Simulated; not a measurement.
Related calculations, starting from LiNbO3 (R3c).

Symmetry: R3c, No. 161, trigonal system. The conventional cell has a = 5.152 Å, b = 5.152 Å, c = 13.869 Å, α = 90.00°, β = 90.00°, γ = 120.00°. Nearest to Li lie 6 O at 2.07 to 2.24 Å. Nb has 6 O at 1.88 to 2.13 Å nearest. O has 2 Nb at 1.88 to 2.13 Å and 2 Li at 2.07 to 2.24 Å nearest. Farther neighbours and most contacts between anions are not listed.

```yaml
crystal:
  lattice:
    - [2.57580, 1.48714, 4.62300]
    - [-2.57580, 1.48714, 4.62300]
    - [0.00000, -2.97428, 4.62300]
  atoms:
    - { symbol: Li, position: [0.28150, 0.28150, 0.28150] }
    - { symbol: Li, position: [0.78150, 0.78150, 0.78150] }
    - { symbol: Nb, position: [0.00006, 0.00006, 0.00006] }
    - { symbol: Nb, position: [0.50006, 0.50006, 0.50006] }
    - { symbol: O, position: [0.11231, 0.35836, 0.71959] }
    - { symbol: O, position: [0.71959, 0.11231, 0.35836] }
    - { symbol: O, position: [0.35836, 0.71959, 0.11231] }
    - { symbol: O, position: [0.21959, 0.85836, 0.61231] }
    - { symbol: O, position: [0.85836, 0.61231, 0.21959] }
    - { symbol: O, position: [0.61231, 0.21959, 0.85836] }
```

The cell and positions come from the Crystallography Open Database and are kept as given unless a step says otherwise.

G0W0 on PBE, 4×4×4 mesh, hard PAW files, bands and screening cutoff raised together. Program: an electronic-structure code.

| run | 1000 / bands | G0W0 gap (eV) |
| --- | --- | --- |
| 1821 bands, 380 eV | 0.5491 | 5.241 |
| 1104 bands, 270 eV | 0.9058 | 5.215 |
| 312 bands, 110 eV | 3.205 | 5.126 |

**Question.** Fit the values against 1000 / bands by a straight line and predict the withheld run, 665 bands, 190 eV (1000 / bands = 1.504). How good is the prediction?

Least squares: the means are x = 1.553 and y = 5.194 eV; Σ(x − x̄)(y − ȳ) = -0.174 and Σ(x − x̄)² = 4.156, so the slope is -0.04188.

G0W0: 5.259 −0.0419 x eV, with an r.m.s. residual of 0.005 eV. It predicts 5.196 eV; the run gave 5.175 eV, a miss of −0.021 eV, 18 % of the range of the series. The form is too simple for this series.

With all rows in place the slope between neighbours lies between -0.07324 and -0.02924, so the series is no line and its intercept is not to be trusted; the two rows nearest to it give 5.281 eV.

Limits: not at the basis limit; no spin-orbit coupling.

[Paths, hosts, dates, memory and timing lines, banners, echoed tables and standing remarks are left out of the program output.]

Measured cost of this study's runs, whether or not they are used above (G0W0, PBE, LiNbO3, 10 atoms, k-mesh 4×4×4, cutoff 930 eV, contour deformation), all on 1 × NVIDIA H100 80GB HBM3 (shared by up to 3 runs) with 4 threads of AMD EPYC 7R13 (Zen 3), shared host:

| empty bands | screening cutoff | wall time |
| --- | --- | --- |
| 278 | 110 eV | 37 s |
| 631 | 190 eV | 62 s |
| 1070 | 270 eV | 1.9 min |
| 1787 | 380 eV | 4.5 min |

[Logs are printed without paths, hosts, clocks, repeated set-up lines and the standing remarks that a program may print on its own settings, such as how far it seeks lower states.]

[Runs of the session that timed out or met a known fault of the program may be left out.]

[Cells called generated may have been cut or substituted from an entry of the Crystallography Open Database or the Materials Project.]

[Hosts, paths, dates, database ids (printed as entryN), source tags and the programs' standing remarks are cut or masked in the printed files.]
